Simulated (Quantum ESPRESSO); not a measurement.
# NiF2: spin-resolved density of states

Aim: the densities of states of NiF2 in the lowest state of several starts.

Main program and level: Quantum ESPRESSO 7.5; PBE; plane waves with GBRV 1.5 PBE potentials, no spin-orbit coupling.

## 1. The starting structure

It takes space group Pnnm (No. 58, orthorhombic). Conventional cell: a = 4.585 Å, b = 4.676 Å, c = 3.080 Å, α = 90.00°, β = 90.00°, γ = 90.00°. Ni has 6 F at 1.99 to 2.01 Å nearest. Nearest to F lie 3 Ni at 1.99 to 2.01 Å. Farther neighbours and most contacts between anions are not listed.

Structure file:

```cif
data_structure
_symmetry_space_group_name_H-M 'Pnnm'
_symmetry_Int_Tables_number 58
_cell_length_a 4.5849
_cell_length_b 4.6763
_cell_length_c 3.0795
_cell_angle_alpha 90.000
_cell_angle_beta 90.000
_cell_angle_gamma 90.000
_cell_volume 66.03
loop_
_atom_site_label
_atom_site_type_symbol
_atom_site_symmetry_multiplicity
_atom_site_Wyckoff_symbol
_atom_site_fract_x
_atom_site_fract_y
_atom_site_fract_z
_atom_site_occupancy
Ni1 Ni 2 a 0.00000 0.00000 0.00000 1
F1 F 4 g 0.28789 0.31917 0.00000 1
```

The cell comes from Materials Project 2023-11-01, a database of computed structures, and need not be the stable phase.

## 2. The magnetic state

This state came out lowest in a comparison of starts that is told elsewhere.

pw.in

```
&CONTROL
  calculation = 'scf'
  prefix = 'pwscf'
  outdir = './tmp'
  pseudo_dir = './pseudo'
  disk_io = 'low'
  tprnfor = .true.
  tstress = .true.
/
&SYSTEM
  ibrav = 0
  celldm(1) = 8
  nat = 6
  ntyp = 3
  ecutwfc = 40
  ecutrho = 280
  nbnd = 47
  occupations = 'smearing'
  smearing = 'fd'
  degauss = 0.00367493
  nspin = 2
  starting_magnetization(1) = 0.1111
  starting_magnetization(2) = -0.1111
  starting_magnetization(3) = 0
/
&ELECTRONS
  conv_thr = 1.2d-08
  electron_maxstep = 150
  mixing_beta = 0.3
/
ATOMIC_SPECIES
Ni1    58.6934 ni_pbe_v1.4.uspp.F.UPF
Ni2    58.6934 ni_pbe_v1.4.uspp.F.UPF
F      18.9984 f_pbe_v1.4.uspp.F.UPF
CELL_PARAMETERS alat
   1.0830352941163    0.0000000000000    0.0000000000000
   0.0000000000000    1.1046219592535    0.0000000000000
   0.0000000000000    0.0000000000000    0.7274365601329
ATOMIC_POSITIONS crystal
Ni1     0.0000000000    0.0000000000    0.0000000000
Ni2     0.5000000000    0.5000000000    0.5000000000
F       0.2878925700    0.3191676300    0.0000000000
F       0.2121074300    0.8191676300    0.5000000000
F       0.7121074300    0.6808323700    0.0000000000
F       0.7878925700    0.1808323700    0.5000000000
K_POINTS automatic
8 8 8 0 0 0
```

Command:

```sh
$ OMP_NUM_THREADS=1 mpirun -n 2 pw.x -nk 2 -in pw.in > pw.out
```

Output:

```text
Program PWSCF v.7.5 starts

     Message from routine setup:
     using ibrav=0 with symmetry is DISCOURAGED, use correct ibrav instead

     K-points division:     npool     =       2
     Subspace diagonalization in iterative solution of the eigenvalue problem:

     bravais-lattice index     =            0
     lattice parameter (alat)  =       8.0000  a.u.
     unit-cell volume          =     445.5756 (a.u.)^3
     number of atoms/cell      =            6
     number of atomic types    =            3
     number of electrons       =        64.00
     number of Kohn-Sham states=           47
     kinetic-energy cutoff     =      40.0000  Ry
     charge density cutoff     =     280.0000  Ry
     scf convergence threshold =      1.2E-08
     mixing beta               =       0.3000
     number of iterations used =            8  plain     mixing
     Exchange-correlation=  SLA  PW   PBX  PBC
                           (   1   4   3   4   0   0   0)

     celldm(1)=   8.000000  celldm(2)=   0.000000  celldm(3)=   0.000000
     celldm(4)=   0.000000  celldm(5)=   0.000000  celldm(6)=   0.000000

     crystal axes: (cart. coord. in units of alat)
               a(1) = (   1.083035   0.000000   0.000000 )
               a(2) = (   0.000000   1.104622   0.000000 )
               a(3) = (   0.000000   0.000000   0.727437 )

     reciprocal axes: (cart. coord. in units 2 pi/alat)
               b(1) = (  0.923331  0.000000  0.000000 )
               b(2) = (  0.000000  0.905287  0.000000 )
               b(3) = (  0.000000  0.000000  1.374690 )

     PseudoPot. # 1 for Ni read from file:
     ni_pbe_v1.4.uspp.F.UPF
     Pseudo is Ultrasoft + core correction, Zval = 18.0

     PseudoPot. # 2 for Ni read from file:
     ni_pbe_v1.4.uspp.F.UPF
     Pseudo is Ultrasoft + core correction, Zval = 18.0

     PseudoPot. # 3 for F  read from file:
     f_pbe_v1.4.uspp.F.UPF
     Pseudo is Ultrasoft, Zval =  7.0

     atomic species   valence    mass     pseudopotential
     Ni1              18.00    58.69340     Ni( 1.00)
     Ni2              18.00    58.69340     Ni( 1.00)
     F                 7.00    18.99840     F ( 1.00)

     Starting magnetic structure
     atomic species   magnetization
     Ni1             0.111
     Ni2            -0.111
     F               0.000

      4 Sym. Ops., with inversion, found

   Cartesian axes

     site n.     atom                  positions (alat units)
         1        Ni1    tau(   1) = (   0.0000000   0.0000000   0.0000000  )
         2        Ni2    tau(   2) = (   0.5415176   0.5523110   0.3637183  )
         3        F      tau(   3) = (   0.3117978   0.3525596   0.0000000  )
         4        F      tau(   4) = (   0.2297198   0.9048706   0.3637183  )
         5        F      tau(   5) = (   0.7712375   0.7520624   0.0000000  )
         6        F      tau(   6) = (   0.8533155   0.1997514   0.3637183  )

     number of k points=   170  Fermi-Dirac smearing, width (Ry)=  0.0037

     Number of k-points >= 100: set verbosity='high' to print them.

     Dense  grid:    35251 G-vectors     FFT dimensions: (  48,  48,  32)

     Smooth grid:    15203 G-vectors     FFT dimensions: (  36,  36,  24)

     Check: negative core charge=   -0.000010
     Generating pointlists ...
     new r_m :   0.1941 (alat units)  1.5532 (a.u.) for type    1
     new r_m :   0.1941 (alat units)  1.5532 (a.u.) for type    2
     new r_m :   0.1941 (alat units)  1.5532 (a.u.) for type    3

     Initial potential from superposition of free atoms

     starting charge      60.0000, renormalised to      64.0000
     Starting wfcs are   42 randomized atomic wfcs +    5 random wfcs

     Self-consistent Calculation

     iteration #  1     ecut=    40.00 Ry     beta= 0.30
     Davidson diagonalization with overlap
     ethr =  1.00E-02,  avg # of iterations =  6.1

     total energy              =    -864.91175182 Ry
     estimated scf accuracy    <      46.76512715 Ry

     total magnetization       =    -0.00 Bohr mag/cell
     absolute magnetization    =     2.20 Bohr mag/cell

     iteration #  2     ecut=    40.00 Ry     beta= 0.30
     Davidson diagonalization with overlap
     ethr =  1.00E-02,  avg # of iterations =  3.0

     total energy              =    -879.04637949 Ry
     estimated scf accuracy    <      25.35252106 Ry

     total magnetization       =     0.00 Bohr mag/cell
     absolute magnetization    =     0.18 Bohr mag/cell

     [... further iterations left out ...]

     iteration # 13     ecut=    40.00 Ry     beta= 0.30
     Davidson diagonalization with overlap
     ethr =  1.28E-10,  avg # of iterations =  2.0

     total energy              =    -881.12877413 Ry
     estimated scf accuracy    <       0.00000003 Ry

     total magnetization       =     0.00 Bohr mag/cell
     absolute magnetization    =     3.64 Bohr mag/cell

     iteration # 14     ecut=    40.00 Ry     beta= 0.30
     Davidson diagonalization with overlap
     ethr =  4.92E-11,  avg # of iterations =  2.0

     Magnetic moment per site  (integrated on atomic sphere of radius R)
     atom   1 (R=0.194)  charge= 15.4053  magn=  1.5916
     atom   2 (R=0.194)  charge= 15.4053  magn= -1.5916
     atom   3 (R=0.194)  charge=  6.5038  magn= -0.0466
     atom   4 (R=0.194)  charge=  6.5038  magn=  0.0466
     atom   5 (R=0.194)  charge=  6.5038  magn= -0.0466
     atom   6 (R=0.194)  charge=  6.5038  magn=  0.0466

     End of self-consistent calculation

     Number of k-points >= 100: set verbosity='high' to print the bands.

     the Fermi energy is     7.7689 ev

!    total energy              =    -881.12877823 Ry
     estimated scf accuracy    <          1.1E-09 Ry
     smearing contrib. (-TS)   =      -0.00000010 Ry
     internal energy E=F+TS    =    -881.12877814 Ry

     The total energy is F=E-TS. E is the sum of the following terms:
     one-electron contribution =    -625.15645214 Ry
     hartree contribution      =     343.16997223 Ry
     xc contribution           =    -108.61483250 Ry
     ewald contribution        =    -490.52746573 Ry

     total magnetization       =    -0.00 Bohr mag/cell
     absolute magnetization    =     3.64 Bohr mag/cell

     convergence has been achieved in  14 iterations

     Forces acting on atoms (cartesian axes, Ry/au):

     atom    1 type  1   force =     0.00000000    0.00000000    0.00000000
     atom    2 type  2   force =     0.00000000    0.00000000    0.00000000
     atom    3 type  3   force =    -0.00161649   -0.00214606   -0.00000000
     atom    4 type  3   force =     0.00161875   -0.00214844    0.00000000
     atom    5 type  3   force =     0.00161649    0.00214606   -0.00000000
     atom    6 type  3   force =    -0.00161875    0.00214844    0.00000000

     Total force =     0.005377     Total SCF correction =     0.000046

     Computing stress (Cartesian axis) and pressure

          total   stress  (Ry/bohr**3)                   (kbar)     P=       19.90
   0.00013759  -0.00000015   0.00000000           20.24       -0.02        0.00
  -0.00000015   0.00014136   0.00000000           -0.02       20.80        0.00
   0.00000000   0.00000000   0.00012694            0.00        0.00       18.67

=------------------------------------------------------------------------------=
   JOB DONE.
=------------------------------------------------------------------------------=
```

The job ended after 4.4 min (2 MPI ranks of Arm Neoverse V2, shared host; peak memory 0.73 GiB; 8.7 min of CPU time).

Spin moment in the atom's sphere by atom:

| atom | spin moment in the atom's sphere (μB) |
| --- | --- |
| Ni1 | 1.59 |
| Ni2 | -1.59 |
| F3 | -0.05 |
| F4 | 0.05 |
| F5 | -0.05 |
| F6 | 0.05 |

Numbers from this step:

| Property | Result |
| --- | --- |
| smearing term TS | 1.35e-6 eV |
| pressure | 1.990 GPa |
| magnetization | 0 μB |
| absolute magnetization | 3.645 μB |
| final state | antiferromagnetic |

## 3. Projected density of states

projwfc.in

```
&PROJWFC
  prefix = 'pwscf'
  outdir = './tmp'
  filpdos = 'pdos'
  ngauss = 0
  degauss = 0.01
  DeltaE = 0.05
  Emin = -1.23
  Emax = 12.77
/
```

Command:

```sh
$ OMP_NUM_THREADS=1 mpirun -n 2 projwfc.x -nk 2 -in projwfc.in > projwfc.out
```

Output:

```text
[banner, memory and clock lines left out]
Program PROJWFC v.7.5 starts

     [... lines left out ...]
     IMPORTANT: XC functional enforced from input :
     Exchange-correlation= PBE
                           (   1   4   3   4   0   0   0)
     Any further DFT definition will be discarded
     Please, verify this is what you really want

     G-vector sticks info

     Check: negative core charge=   -0.000010

     Gaussian broadening (read from input): ngauss,degauss=   0    0.010000

     Calling projwave ....

  Problem Sizes
  natomwfc =           42
  nbnd     =           47
  nkstot   =          340
  npwx     =         1932
  nkb      =           68

     Atomic states used for projection
     (read from pseudopotential files):

     state #   1: atom   1 (Ni1), wfc  1 (l=0 m= 1)
     state #   2: atom   1 (Ni1), wfc  2 (l=1 m= 1)
     state #   3: atom   1 (Ni1), wfc  2 (l=1 m= 2)
     state #   4: atom   1 (Ni1), wfc  2 (l=1 m= 3)
     state #   5: atom   1 (Ni1), wfc  3 (l=2 m= 1)
     state #   6: atom   1 (Ni1), wfc  3 (l=2 m= 2)
     state #   7: atom   1 (Ni1), wfc  3 (l=2 m= 3)
     state #   8: atom   1 (Ni1), wfc  3 (l=2 m= 4)
     state #   9: atom   1 (Ni1), wfc  3 (l=2 m= 5)
     state #  10: atom   1 (Ni1), wfc  4 (l=0 m= 1)
     state #  11: atom   1 (Ni1), wfc  5 (l=1 m= 1)
     state #  12: atom   1 (Ni1), wfc  5 (l=1 m= 2)
     state #  13: atom   1 (Ni1), wfc  5 (l=1 m= 3)
     state #  14: atom   2 (Ni2), wfc  1 (l=0 m= 1)
     state #  15: atom   2 (Ni2), wfc  2 (l=1 m= 1)
     state #  16: atom   2 (Ni2), wfc  2 (l=1 m= 2)
     state #  17: atom   2 (Ni2), wfc  2 (l=1 m= 3)
     state #  18: atom   2 (Ni2), wfc  3 (l=2 m= 1)
     state #  19: atom   2 (Ni2), wfc  3 (l=2 m= 2)
     state #  20: atom   2 (Ni2), wfc  3 (l=2 m= 3)
     state #  21: atom   2 (Ni2), wfc  3 (l=2 m= 4)
     state #  22: atom   2 (Ni2), wfc  3 (l=2 m= 5)
     state #  23: atom   2 (Ni2), wfc  4 (l=0 m= 1)
     state #  24: atom   2 (Ni2), wfc  5 (l=1 m= 1)
     state #  25: atom   2 (Ni2), wfc  5 (l=1 m= 2)
     state #  26: atom   2 (Ni2), wfc  5 (l=1 m= 3)
     state #  27: atom   3 (F  ), wfc  1 (l=0 m= 1)
     state #  28: atom   3 (F  ), wfc  2 (l=1 m= 1)
     state #  29: atom   3 (F  ), wfc  2 (l=1 m= 2)
     state #  30: atom   3 (F  ), wfc  2 (l=1 m= 3)
     state #  31: atom   4 (F  ), wfc  1 (l=0 m= 1)
     state #  32: atom   4 (F  ), wfc  2 (l=1 m= 1)
     state #  33: atom   4 (F  ), wfc  2 (l=1 m= 2)
     state #  34: atom   4 (F  ), wfc  2 (l=1 m= 3)
     state #  35: atom   5 (F  ), wfc  1 (l=0 m= 1)
     state #  36: atom   5 (F  ), wfc  2 (l=1 m= 1)
     state #  37: atom   5 (F  ), wfc  2 (l=1 m= 2)
     state #  38: atom   5 (F  ), wfc  2 (l=1 m= 3)
     state #  39: atom   6 (F  ), wfc  1 (l=0 m= 1)
     state #  40: atom   6 (F  ), wfc  2 (l=1 m= 1)
     state #  41: atom   6 (F  ), wfc  2 (l=1 m= 2)
     state #  42: atom   6 (F  ), wfc  2 (l=1 m= 3)

 [... projections of the bands left out ...]

Lowdin Charges:

     Atom #   1: total charge =  17.4877, s =  2.3725, p =  6.8332, d =  8.2821,
                 spin up      =   9.5544, s =  1.1851,
                 spin up      =   9.5544, p =  3.4146, pz=  1.1423, px=  1.1360, py=  1.1363,
                 spin up      =   9.5544, d =  4.9547, dz2=  0.9859, dxz=  0.9916, dyz=  0.9931, dx2-y2=  0.9971, dxy=  0.9870,
                 spin down    =   7.9333, s =  1.1873,
                 spin down    =   7.9333, p =  3.4186, pz=  1.1468, px=  1.1352, py=  1.1365,
                 spin down    =   7.9333, d =  3.3274, dz2=  0.7492, dxz=  0.5273, dyz=  0.6357, dx2-y2=  0.9858, dxy=  0.4294,
                 polarization =   1.6210, s = -0.0022, p = -0.0040, d =  1.6273,
     Atom #   2: total charge =  17.4877, s =  2.3725, p =  6.8332, d =  8.2821,
                 spin up      =   7.9333, s =  1.1873,
                 spin up      =   7.9333, p =  3.4186, pz=  1.1468, px=  1.1352, py=  1.1365,
                 spin up      =   7.9333, d =  3.3274, dz2=  0.7492, dxz=  0.5273, dyz=  0.6357, dx2-y2=  0.9858, dxy=  0.4293,
                 spin down    =   9.5544, s =  1.1851,
                 spin down    =   9.5544, p =  3.4146, pz=  1.1423, px=  1.1360, py=  1.1363,
                 spin down    =   9.5544, d =  4.9547, dz2=  0.9859, dxz=  0.9916, dyz=  0.9931, dx2-y2=  0.9971, dxy=  0.9870,
                 polarization =  -1.6210, s =  0.0022, p =  0.0040, d = -1.6273,
     Atom #   3: total charge =   7.2320, s =  1.7965, p =  5.4355, d =  0.0000,
                 spin up      =   3.5908, s =  0.8969,
                 spin up      =   3.5908, p =  2.6939, pz=  0.8601, px=  0.9146, py=  0.9192,
                 spin up      =   3.5908, d =  0.0000, dz2=  0.0000, dxz=  0.0000, dyz=  0.0000, dx2-y2=  0.0000, dxy=  0.0000,
                 spin down    =   3.6412, s =  0.8996,
                 spin down    =   3.6412, p =  2.7416, pz=  0.9154, px=  0.9164, py=  0.9098,
                 spin down    =   3.6412, d =  0.0000, dz2=  0.0000, dxz=  0.0000, dyz=  0.0000, dx2-y2=  0.0000, dxy=  0.0000,
                 polarization =  -0.0504, s = -0.0028, p = -0.0476, d =  0.0000,
     Atom #   4: total charge =   7.2320, s =  1.7965, p =  5.4355, d =  0.0000,
                 spin up      =   3.6412, s =  0.8996,
                 spin up      =   3.6412, p =  2.7416, pz=  0.9154, px=  0.9164, py=  0.9098,
                 spin up      =   3.6412, d =  0.0000, dz2=  0.0000, dxz=  0.0000, dyz=  0.0000, dx2-y2=  0.0000, dxy=  0.0000,
                 spin down    =   3.5908, s =  0.8969,
                 spin down    =   3.5908, p =  2.6939, pz=  0.8601, px=  0.9146, py=  0.9192,
                 spin down    =   3.5908, d =  0.0000, dz2=  0.0000, dxz=  0.0000, dyz=  0.0000, dx2-y2=  0.0000, dxy=  0.0000,
                 polarization =   0.0504, s =  0.0028, p =  0.0476, d =  0.0000,
     Atom #   5: total charge =   7.2320, s =  1.7965, p =  5.4355, d =  0.0000,
                 spin up      =   3.5908, s =  0.8969,
                 spin up      =   3.5908, p =  2.6939, pz=  0.8601, px=  0.9146, py=  0.9192,
                 spin up      =   3.5908, d =  0.0000, dz2=  0.0000, dxz=  0.0000, dyz=  0.0000, dx2-y2=  0.0000, dxy=  0.0000,
                 spin down    =   3.6412, s =  0.8996,
                 spin down    =   3.6412, p =  2.7416, pz=  0.9154, px=  0.9164, py=  0.9098,
                 spin down    =   3.6412, d =  0.0000, dz2=  0.0000, dxz=  0.0000, dyz=  0.0000, dx2-y2=  0.0000, dxy=  0.0000,
                 polarization =  -0.0504, s = -0.0028, p = -0.0476, d =  0.0000,
     Atom #   6: total charge =   7.2320, s =  1.7965, p =  5.4355, d =  0.0000,
                 spin up      =   3.6412, s =  0.8996,
                 spin up      =   3.6412, p =  2.7416, pz=  0.9154, px=  0.9164, py=  0.9098,
                 spin up      =   3.6412, d =  0.0000, dz2=  0.0000, dxz=  0.0000, dyz=  0.0000, dx2-y2=  0.0000, dxy=  0.0000,
                 spin down    =   3.5908, s =  0.8969,
                 spin down    =   3.5908, p =  2.6939, pz=  0.8601, px=  0.9146, py=  0.9192,
                 spin down    =   3.5908, d =  0.0000, dz2=  0.0000, dxz=  0.0000, dyz=  0.0000, dx2-y2=  0.0000, dxy=  0.0000,
                 polarization =   0.0504, s =  0.0028, p =  0.0476, d =  0.0000,
     Spilling Parameter:   0.0015
```

Run time: 4.9 s. Hardware: 2 MPI ranks; peak memory 0.21 GiB.

The density of states has structure finer than the step of the table below, so its rows give means over 0.5 eV, whole bins alone (the curve runs from -9.00 to 5.05 eV). Peaks (eV: height): up = down -5.75: 4.88, -2.20: 7.28, -0.90: 7.88, 1.00: 3.98; Ni1 d up = Ni2 d down -2.20: 6.51; Ni1 d down = Ni2 d up -0.90: 6.69, 1.00: 3.22; F3 p up -5.75: 1.12, -4.35: 0.963, -0.85: 0.179, 1.05: 0.192; F3 p down = F4 p up -7.50: 0.504, -6.50: 0.796, -5.80: 0.925, -4.30: 0.889.

Gaussian broadening of 0.136 eV on the SCF mesh. Table of density of states by energy, zero at the Fermi level; means over each step; values in states/eV/cell:

| energy (eV) | up = down | Ni1 d up = Ni2 d down | Ni1 d down = Ni2 d up | F3 p up | F3 p down = F4 p up | F4 p down |
| --- | --- | --- | --- | --- | --- | --- |
| -8.5 | 0.0296 | 0.00106 | 7.3e-4 | 0.00579 | 0.00550 | 0.00579 |
| -8.0 | 0.622 | 0.0335 | 0.0154 | 0.125 | 0.111 | 0.125 |
| -7.5 | 2.15 | 0.0999 | 0.0498 | 0.390 | 0.437 | 0.390 |
| -7.0 | 2.45 | 0.228 | 0.0793 | 0.392 | 0.540 | 0.392 |
| -6.5 | 3.49 | 0.513 | 0.134 | 0.563 | 0.744 | 0.563 |
| -6.0 | 4.01 | 0.295 | 0.187 | 0.838 | 0.787 | 0.838 |
| -5.5 | 3.69 | 0.141 | 0.165 | 0.887 | 0.691 | 0.887 |
| -5.0 | 2.35 | 0.132 | 0.0809 | 0.579 | 0.453 | 0.579 |
| -4.5 | 3.68 | 0.150 | 0.104 | 0.871 | 0.814 | 0.871 |
| -4.0 | 1.51 | 0.0235 | 0.0152 | 0.378 | 0.351 | 0.378 |
| -3.5 | 0.0297 | 1.7e-4 | 7.7e-5 | 0.00752 | 0.00712 | 0.00752 |
| -3.0 | 5.6e-4 | 5.2e-4 | 2.5e-5 | 4.9e-6 | 0 | 4.9e-6 |
| -2.5 | 2.15 | 1.99 | 0.0498 | 0.0202 | 0.0289 | 0.0202 |
| -2.0 | 5.47 | 4.45 | 0.321 | 0.0928 | 0.219 | 0.0928 |
| -1.5 | 2.37 | 1.46 | 0.361 | 0.0956 | 0.158 | 0.0956 |
| -1.0 | 4.84 | 0.284 | 4.11 | 0.104 | 0.0951 | 0.104 |
| -0.5 | 1.17 | 0.0802 | 0.953 | 0.0305 | 0.0347 | 0.0305 |
| 0.0 | 1.0e-5 | 0 | 1.0e-5 | 0 | 0 | 0 |
| 0.5 | 0.785 | 0.00982 | 0.660 | 0.0325 | 0.00900 | 0.0325 |
| 1.0 | 3.14 | 0.0482 | 2.55 | 0.149 | 0.0846 | 0.149 |
| 1.5 | 0.0812 | 0.00137 | 0.0646 | 0.00447 | 0.00289 | 0.00447 |
| 2.0 | 0 | 0 | 0 | 0 | 0 | 0 |
| 2.5 | 0.00496 | 0 | 0 | 4.9e-6 | 4.9e-6 | 4.9e-6 |
| 3.0 | 0.0412 | 0 | 6.5e-5 | 2.9e-4 | 3.1e-4 | 2.9e-4 |
| 3.5 | 0.104 | 1.0e-4 | 3.5e-4 | 0.00137 | 0.00138 | 0.00137 |
| 4.0 | 0.114 | 1.8e-4 | 6.1e-4 | 0.00216 | 0.00209 | 0.00216 |
| 4.5 | 0.180 | 3.3e-4 | 9.9e-4 | 0.00419 | 0.00417 | 0.00419 |

## 4. Summary of results

| Property | Result |
| --- | --- |
| state | antiferromagnetic |
| largest moment in a sphere | 1.59 μB |

**Reading.** Distinct peaks of the density of states (up = down) stand at -5.75, -4.35, -2.20, -0.90 and 1.00 eV; the one at -0.899 eV is strongest. These are Kohn–Sham states without spin–orbit coupling, on the mesh of the self-consistent run. The moments are opposed on like sites, so the totals of the two spins are equal and the projections on single atoms show the splitting. No Hubbard term acts here. In such compounds local and semilocal functionals without one often delocalise the d electrons, and can shrink or lose moments and miss the size, sign and order of the couplings.

[Logs and program files are shortened in this print: banners, set-up blocks, solver, clock and traceback lines can be left out without a mark of their own.]

[Logs are printed without paths, hosts, clocks, repeated set-up lines and the standing remarks that a program may print on its own settings, such as how far it seeks lower states.]

[Hosts, paths, dates, database ids (printed as entryN), source tags and the programs' standing remarks are cut or masked in the printed files.]

[Where a cell is said to come from a database of computed structures, the database is the Materials Project.]
